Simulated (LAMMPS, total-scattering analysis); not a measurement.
**From input file to S(Q): 41SiO2-9Al2O3-23NiO-8Na2O-19CaO (mol %)**

The run below follows 41SiO2-9Al2O3-23NiO-8Na2O-19CaO (mol %) down in temperature and asks what total scattering would show at each stop.

Method: classical molecular dynamics (LAMMPS) with the Morse and Coulomb pair potential with partial charges (Pedone, Malavasi, Menziani, Cormack and Segre, J. Phys. Chem. B 110, 11780 (2006)). Composition: Si 14.8, Al 6.8, Ni 8.2, Na 5.4, Ca 6.9, O 57.8 atom %; 997 atoms.

## The run

The step of 2 fs has to resolve the fastest vibration, that of the lightest atoms and stiffest bonds. The random start is relaxed with capped moves and melted at fixed volume, so that it is forgotten as far as a few ps allow. The hottest part of the cooling also runs at fixed volume, because an open network can foam at zero pressure; below that the barostat finds the density. Long-range Coulomb forces go by PPPM, as in the potential's fit.

in.lmp:

```
# melt and quench of 41SiO2-9Al2O3-23NiO-8Na2O-19CaO (mol %)
units metal
atom_style charge
boundary p p p
region box block 0 23.7904 0 23.7904 0 23.7904
create_box 6 box
mass 1 28.0850   # Si
mass 2 26.9815   # Al
mass 3 58.6934   # Ni
mass 4 22.9898   # Na
mass 5 40.0780   # Ca
mass 6 15.9990   # O
create_atoms 1 random 148 3353 NULL overlap 1.5 maxtry 2000
create_atoms 2 random 68 3360 NULL overlap 1.5 maxtry 2000
create_atoms 3 random 82 3367 NULL overlap 1.5 maxtry 2000
create_atoms 4 random 54 3374 NULL overlap 1.5 maxtry 2000
create_atoms 5 random 69 3381 NULL overlap 1.5 maxtry 2000
create_atoms 6 random 576 3388 NULL overlap 1.5 maxtry 2000
pair_style hybrid/overlay pedone 5.5 coul/long 8.0
pair_coeff * * coul/long
pair_coeff 1 6 pedone 0.340554 2.006700 2.100000 1   # Si-O
pair_coeff 2 6 pedone 0.361581 1.900442 2.164818 0.9   # Al-O
pair_coeff 3 6 pedone 0.029356 2.679137 2.500754 3   # Ni-O
pair_coeff 4 6 pedone 0.023363 1.763867 3.006315 5   # Na-O
pair_coeff 5 6 pedone 0.030211 2.241334 2.923245 5   # Ca-O
pair_coeff 6 6 pedone 0.042395 1.379316 3.618701 22   # O-O
set type 1 charge 2.4
set type 2 charge 1.8
set type 3 charge 1.2
set type 4 charge 0.6
set type 5 charge 1.2
set type 6 charge -1.2
kspace_style pppm 1.0e-4
neigh_modify delay 0 every 1 check yes
thermo_style custom step time temp pe press density
thermo_modify norm yes
timestep 0.002
thermo 100
minimize 1e-4 1e-4 200 2000
reset_timestep 0
velocity all create 4000 3354 mom yes dist gaussian
fix lim all nve/limit 0.05
fix lan all langevin 4000 4000 0.2 3355 zero yes
thermo 500
run 1000 post no
unfix lim
unfix lan
thermo 1333
fix md all nvt temp 4000 4000 0.2
run 4000 post no
unfix md
thermo 2250
fix md all nvt temp 4000 2200 0.2
run 4500 post no
unfix md
thermo 200
fix md all npt temp 2200 1800 0.2 iso 0 0 2
run 1000 post no
unfix md
thermo 1250
fix md all npt temp 1800 1800 0.2 iso 0 0 2
run 2500 post no
unfix md
print "== production at 1800 K"
dump d all custom 200 s0.traj id type xu yu zu
dump_modify d sort id format float %.3f
thermo 100
fix md all npt temp 1800 1800 0.2 iso 0 0 2
run 4000 post no
unfix md
undump d
[... 1 more blocks of the same form, at 1200 K ...]
thermo 450
fix md all npt temp 1200 300 0.2 iso 0 0 2
run 2250 post no
unfix md
thermo 1250
fix md all npt temp 300 300 0.2 iso 0 0 2
run 2500 post no
unfix md
print "== production at 300 K"
dump d all custom 200 s2.traj id type xu yu zu
dump_modify d sort id format float %.3f
thermo 100
fix md all npt temp 300 300 0.2 iso 0 0 2
run 4000 post no
unfix md
undump d
```

```console
$ lmp -in in.lmp -log none -nocite
```

```text
[a thinned log: between the lines shown up to 5 are left out unmarked, longer gaps are marked]
LAMMPS (22 Jul 2025 - Update 4)
Created orthogonal box = (0 0 0) to (23.7904 23.7904 23.7904)
Created 148 atoms
Created 68 atoms
Created 82 atoms
Created 54 atoms
Created 69 atoms
Created 576 atoms
PPPM initialization ...
  G vector (1/distance) = 0.37422146
  grid = 24 24 24
  estimated relative force accuracy = 7.453649e-05
   Step          Time           Temp          PotEng         Press         Density
         0   0              0              0.99378841     769231.82      2.9630104
  Stopping criterion = energy tolerance
[... 17 lines left out ...]
      5000   10             3941.8989     -12.203977      52563.435      2.9630104
[... 8 lines left out ...]
     10000   20             1995.132      -12.519184     -1342.7486      2.8116211
[... 8 lines left out ...]
     13000   26             1836.5284     -12.58844      -2878.8989      2.9048419
== production at 1800 K (one thermo line in eight is kept)
[... 6 lines left out ...]
     17000   34             1732.9147     -12.58038      -337.43648      2.8850403
[... 8 lines left out ...]
     18500   37             1288.469      -12.690141      3246.5189      2.9647666
[... 7 lines left out ...]
== production at 1200 K (one thermo line in eight is kept)
   Step          Time           Temp          PotEng         Press         Density
[... 8 lines left out ...]
     25000   50             1182.5166     -12.705623      2229.1669      3.0056544
[... 8 lines left out ...]
     27250   54.5           368.66996     -12.828405      2213.424       3.1166831
     29750   59.5           301.03937     -12.838238     -1463.7889      3.1168591
Loop time of 21.8445 s on 1 MPI rank(s) for 2500 steps with 997 atoms
== production at 300 K (one thermo line in eight is kept)
   Step          Time           Temp          PotEng         Press         Density
     29750   59.5           301.03937     -12.838238     -1463.7884      3.1168591
     30500   61             298.51365     -12.837486     -2189.1593      3.114508
     31300   62.6           305.59605     -12.837826     -580.61512      3.1151128
     32100   64.2           312.89615     -12.838661      2945.2959      3.1231501
     32900   65.8           294.96934     -12.83959       982.54748      3.1280885
     33700   67.4           299.3283      -12.838037      4297.3248      3.1261121
Loop time of 35.4135 s on 1 MPI rank(s) for 4000 steps with 997 atoms
```

It took 5.1 min on 1 thread of Intel(R) Xeon(R) Platinum 8259CL CPU @ 2.50GHz (Skylake/Cascade Lake), on a shared host, peak memory 0.1 GiB.

## Analysis

The totals are in Faber–Ziman form. Below 4 Å⁻¹ the partials are summed on the cell's own reciprocal vectors (from 0.26 Å⁻¹) and folded with a Gaussian of σ = 0.07 Å⁻¹; above it they are transforms of g(r) out to 11.9 Å, tapered over the last 40 %. X-rays take neutral-atom form factors, neutrons coherent lengths (Si 4.15071, Al 3.449, Ni 10.3, Na 3.63, Ca 4.7, O 5.8037 fm). G(r) = 4πrρ₀[g(r) − 1] carries the resolution of a Lorch-windowed transform up to 30 Å⁻¹. The patterns are simulated, not measured. The potential has fixed partial charges and no three-body term, so angles and changes of cation coordination with composition are its weak points, and some glasses come out too dense. Each stop is averaged over 20 or 21 frames.

```csv
T (K),state,density (g/cm³),first clear X-ray maximum (Å⁻¹),its height (X-ray),first clear neutron maximum (Å⁻¹),its height (neutron),Si–O (Å),O around Si,Al–O (Å),O on one former (%),held,"D over the elements, rough (10⁻⁹ m²/s)"
1800,viscous,2.874,2.11,1.13,1.99,0.81,1.59,3.98,1.73,48.0,pressure,0.28 to 5.1
1200,viscous,2.980,2.14,1.27,2.09,0.86,1.59,4.00,1.74,46.4,pressure,0.061 to 1.3
300,rigid,3.118,2.09,1.21,2.06,0.86,1.60,4.00,1.73,46.7,pressure,-
```

neutron S(Q):

```tsv
Q (Å⁻¹)	1800 K	1200 K	300 K
0.8	0.15	0.15	0.10
1.1	0.22	0.19	0.18
1.4	0.41	0.38	0.31
1.7	0.63	0.56	0.55
2.0	0.81	0.83	0.83
2.3	0.69	0.71	0.68
2.6	0.84	0.83	0.77
2.9	1.08	1.07	1.05
3.2	0.98	0.91	0.88
3.5	0.95	0.97	0.86
3.8	0.96	0.99	0.89
4.1	1.00	1.01	1.02
4.4	1.10	1.11	1.14
4.7	1.14	1.15	1.18
5.0	1.13	1.11	1.11
5.3	1.08	1.07	1.06
5.6	1.00	1.01	1.02
5.9	0.95	0.95	0.94
6.2	0.91	0.91	0.90
6.5	0.89	0.89	0.90
6.8	0.92	0.91	0.90
7.1	0.97	0.96	0.96
7.4	1.03	1.03	1.04
7.7	1.06	1.06	1.06
8.0	1.05	1.06	1.07
8.3	1.03	1.03	1.03
8.6	1.01	1.01	1.00
8.9	0.99	0.99	0.99
```

At 300 K the maxima of S(Q), Q in Å⁻¹ (height), are X-ray: 2.09 (1.21), 2.85 (0.76), 4.49 (1.36), 6.45 (1.01); neutron: 2.06 (0.86), 2.81 (1.11), 3.63 (0.94), 4.62 (1.18). Its shells:

| pair | first peak (Å) | g there | first minimum (Å) | g there | neighbours | X-ray weight (f = Z) | neutron weight |
| --- | --- | --- | --- | --- | --- | --- | --- |
| Si–O | 1.60 | 19.9 | 2.06 | 0.00 | 4.0 O per Si, 1.0 Si per O | 0.14 | 0.13 |
| Al–O | 1.73 | 13.5 | 2.32 | 0.05 | 4.1 O per Al, 0.5 Al per O | 0.06 | 0.05 |
| Ni–O | 1.99 | 8.3 | 2.64 | 0.21 | 4.5 O per Ni, 0.6 Ni per O | 0.15 | 0.18 |
| Na–O | 2.35 | 2.8 | 3.12 | 0.80 | 5.6 O per Na, 0.5 Na per O | 0.04 | 0.04 |
| Ca–O | 2.38 | 5.3 | 3.16 | 0.41 | 6.4 O per Ca, 0.8 Ca per O | 0.09 | 0.07 |
| Na–Na | 2.46 | 1.6 | 4.62 | 0.55 | no clear end of the shell | 0.00 | 0.00 |
| O–O | 2.62 | 3.8 | 4.08 | 0.62 | 11.6 | 0.15 | 0.36 |
| Si–Al | 3.12 | 4.7 | 3.54 | 0.26 | 1.1 Al per Si, 2.4 Si per Al | 0.03 | 0.01 |
| Al–Ca | 3.13 | 2.4 | 4.44 | 0.56 | 1.8 Ca per Al, 1.8 Al per Ca | 0.02 | 0.00 |
| Ni–Ni | 3.13 | 2.2 | 3.68 | 0.88 | 1.3 | 0.04 | 0.02 |

Bonded neighbours (only these pairs count: cutoffs Si–O 2.06 Å, Al–O 2.32 Å, Ni–O 2.64 Å, Na–O 3.12 Å, Ca–O 3.16 Å): Si: 4 100 %; Al: 4 91 %, 5 8.5 %; Ni: 4 62 %, 5 33 %, 6 5.5 %; Na: 3 1.4 %, 4 11 %, 5 34 %, 6 32 %, 7 18 %, 8 3.7 %; Ca: 4 1.1 %, 5 17 %, 6 38 %, 7 28 %, 8 14 %, 9 1.1 %. For Na–O and Ca–O g doesn't fall to zero at the cutoff, so those shares hang on where it is put. Bridging oxygens per network former of four or fewer bonds: Si: Q0 3.2 %, Q1 7.6 %, Q2 38 %, Q3 40 %, Q4 11 %; Al: Q0 1.6 %, Q2 21 %, Q3 24 %, Q4 54 %. Oxygen by network formers bound (Si, B, P, Ge and Al count): none 1.9 %, one 47 %, two 50 %, three or more 1.6 %. O–Si–O peak at 110°, O–Al–O peak at 110° and Si–O–Si peak at 142°. These counts come from 4 frames.

The tapered transform alone would put 1.08 at the neutron maximum of 2.81 Å⁻¹, where the reciprocal vectors give 1.11; the two routes agree.

**Reading.** From 1800 to 300 K the sample goes from a slowly flowing liquid to rigid on the time of the run, and the density goes from 2.874 to 3.118 g/cm³. The first Si–O shell holds 4.0 O at 1.60 Å, and g falls to nearly zero behind it. The first Al–O shell holds 4.1 O at 1.73 Å, and g falls to nearly zero behind it. Anions around each cation, with the position of the first peak: Ca 6.4 (Ca–O 2.38 Å, to 3.16 Å), Na 5.6 (Na–O 2.35 Å, to 3.12 Å, a soft count), Ni 4.5 (Ni–O 1.99 Å, to 2.64 Å) and Al 4.1 (Al–O 1.73 Å, to 2.32 Å). The weights that differ most between the probes (X-ray, neutron): O–O 0.15 and 0.36. At 2.81 Å⁻¹ neutrons show a peak (1.11) where X-rays give 0.75: term by term, w(S − 1) with f = Z as a rough X-ray weight: O–O +0.56 against +0.24, Ca–O +0.09 against +0.12 and Ni–O -0.14 against -0.11 (neutron against X-ray). The quench is many orders of magnitude faster than melt spinning, so the glass is little relaxed.

[Logs are printed without paths, hosts, clocks, repeated set-up lines and the standing remarks that a program may print on its own settings, such as how far it seeks lower states.]
